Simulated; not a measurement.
Records of electronic-structure calculations.

```
HgS (P3_221): spin-orbit coupling beyond the local functionals
1.0
     4.43071    0.00000    0.00000
    -2.21535    3.83711    0.00000
     0.00000    0.00000    9.74559
Hg S
3 3
Direct
  0.24155 0.00000 0.66667
  0.75845 0.75845 0.00000
  0.00000 0.24155 0.33333
  0.54349 0.00000 0.16667
  0.45651 0.45651 0.50000
  0.00000 0.54349 0.83333
# method: DFT, HSE06 with spin-orbit coupling, plane waves, PAW (and 1 further level or step)
# program: unnamed code
# settings of one run: cutoff 420 eV, 6×6×2 k-mesh, default PAW
# cost: 2 runs, 98 s in all on 1 × NVIDIA H100 80GB HBM3 (shared by 3 runs) with 3 threads of AMD EPYC 7R13 (Zen 3), shared host (the runs of this entry)
# notes: The cell and positions are those that the Materials Project relaxed with its own functionals (PBE, PBE+U or r2SCAN), kept fixed.
# HSE06: 2.61 eV
# HSE06+SOC: 2.61 eV
```

[Paths, hosts, dates, memory and timing lines, banners, echoed tables and standing remarks are left out of the program output.]

[Logs are printed without paths, hosts, clocks, repeated set-up lines and the standing remarks that a program may print on its own settings, such as how far it seeks lower states.]

[Runs of the session that timed out or met a known fault of the program may be left out.]

[Cells called generated may have been cut or substituted from an entry of the Crystallography Open Database or the Materials Project.]

[Hosts, paths, dates, database ids (printed as entryN), source tags and the programs' standing remarks are cut or masked in the printed files.]
